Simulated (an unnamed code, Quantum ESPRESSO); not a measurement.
System: LiC, space group Immm.

Symmetry: Immm, No. 71, orthorhombic system. Conventional cell: a = 3.502 Å, b = 4.740 Å, c = 5.192 Å, α = 90.00°, β = 90.00°, γ = 90.00°. Nearest to Li lie 6 C at 2.14 to 2.30 Å. C has 1 C at 1.25 Å and 6 Li at 2.14 to 2.30 Å nearest. Farther neighbours are not listed.

```xyz
4
Lattice="-1.7509 2.3701 2.5960 1.7509 -2.3701 2.5960 1.7509 2.3701 -2.5960" Properties=species:S:1:pos:R:3 pbc="T T T"
Li    0.0000    2.3701    1.2391
Li    1.7509    0.0000    1.3569
C     0.0000    0.6255    0.0000
C     0.0000    4.1148    0.0000
```

Method: DFT LDA, scalar-relativistic, plane waves, PseudoDojo norm-conserving pseudopotentials (unnamed code). Run with cutoff 1006.82 eV, 8×8×8 k-mesh, fixed occupations.

Q: Give the static dielectric tensor (ions relaxed, fixed cell) at this level of theory.

The orthorhombic system has no axis of order above two, so three different principal values are allowed. Polar modes add to the electronic screening, so the static value lies above ε∞ (3.53 on average), here by 2.45. The principal values of the static dielectric tensor (ions relaxed, fixed cell) are 5.81, 5.96 and 6.15.

Static dielectric tensor (ions relaxed, fixed cell):

```
5.96 0.00 0.00
0.00 5.81 0.00
0.00 0.00 6.15
```

Run time: 5.8 min on 8 threads of Arm Neoverse V1, shared host (unnamed code, DFPT phonons and Raman tensors, LDA, LiC, 4 atoms, k-mesh 8×8×8, cutoff 1006.8 eV).

[Host names and launcher messages were left out of these logs when they were recorded.]

[Logs are printed without paths, hosts, clocks, repeated set-up lines and the standing remarks that a program may print on its own settings, such as how far it seeks lower states.]

[Hosts, paths, dates, database ids (printed as entryN), source tags and the programs' standing remarks are cut or masked in the printed files.]

[This study's Quantum ESPRESSO runs used a patched development version (8.0dev).]
